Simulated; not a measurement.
Consider GdIn3, space group Pm-3m.

```xyz
8
Lattice="4.6393 0.0000 0.0000 0.0000 9.2787 0.0000 0.0000 4.6393 4.6393" Properties=species:S:1:pos:R:3 pbc="T T T"
Gd    0.0000    0.0000    0.0000
Gd    0.0000    4.6393    0.0000
In    2.3197    9.2787    2.3197
In    2.3197    4.6393    2.3197
In    0.0000    2.3197    2.3197
In    0.0000    6.9590    2.3197
In    2.3197    2.3197    0.0000
In    2.3197    6.9590    0.0000
```

Computed with an electronic-structure code: PBEsol with U = 6 eV on Gd f; plane-wave spin-polarised DFT, collinear, default PAW files, self-consistent single point. Run with cutoff 420 eV, 8×4×8 k-mesh, Fermi-Dirac occupations, smearing width 0.1 eV, initial order antiferro q=(0,1/2,1/2) +-, supercell matrix ([1, 0, 0], [0, 2, 0], [0, 1, 1]), start orbitals atoms, starting moments 7 -7 0 0 0 0 0 0 μB. Functional: PBEsol with U = 6 eV on Gd f. The cell is a computed entry of a database, at its computed volume; whether it is the phase that this substance takes at low temperature was not checked, so the results belong to this structure alone. The 4f shell is half filled, so it carries no orbital moment to first order.

Question: Predict the site moment.

By Hund's rule a half-filled 4f shell holds seven parallel spins, so Gd carries about 7 μB. Opposed moments of equal size cancel, so the cell has no net moment. Symmetry leaves 3 kinds of site among the 8 atoms, and equivalent atoms carry values of equal size. Of the site moment by atom, the largest in size is 7.19 μB, on Gd1.

Site moment by atom:

```tsv
atom	site moment (μB)
Gd1	7.19
Gd2	-7.19
In3	0.00
In4	0.00
In5	0.00
In6	0.00
In7	0.00
In8	0.00
```

Cost of the run (SCF, PBEsol+U, spin-polarised, GdIn3, 8 atoms, k-mesh 8×4×8, cutoff 420 eV): 41 s of wall time on 2 threads of Arm Neoverse V1, shared host.

[Logs and program files are shortened in this print: banners, set-up blocks, solver, clock and traceback lines can be left out without a mark of their own.]

[Logs are printed without paths, hosts, clocks, repeated set-up lines and the standing remarks that a program may print on its own settings, such as how far it seeks lower states.]

[Hosts, paths, dates, database ids (printed as entryN), source tags and the programs' standing remarks are cut or masked in the printed files.]

[Where a cell is said to come from a database of computed structures, the database is the Materials Project.]
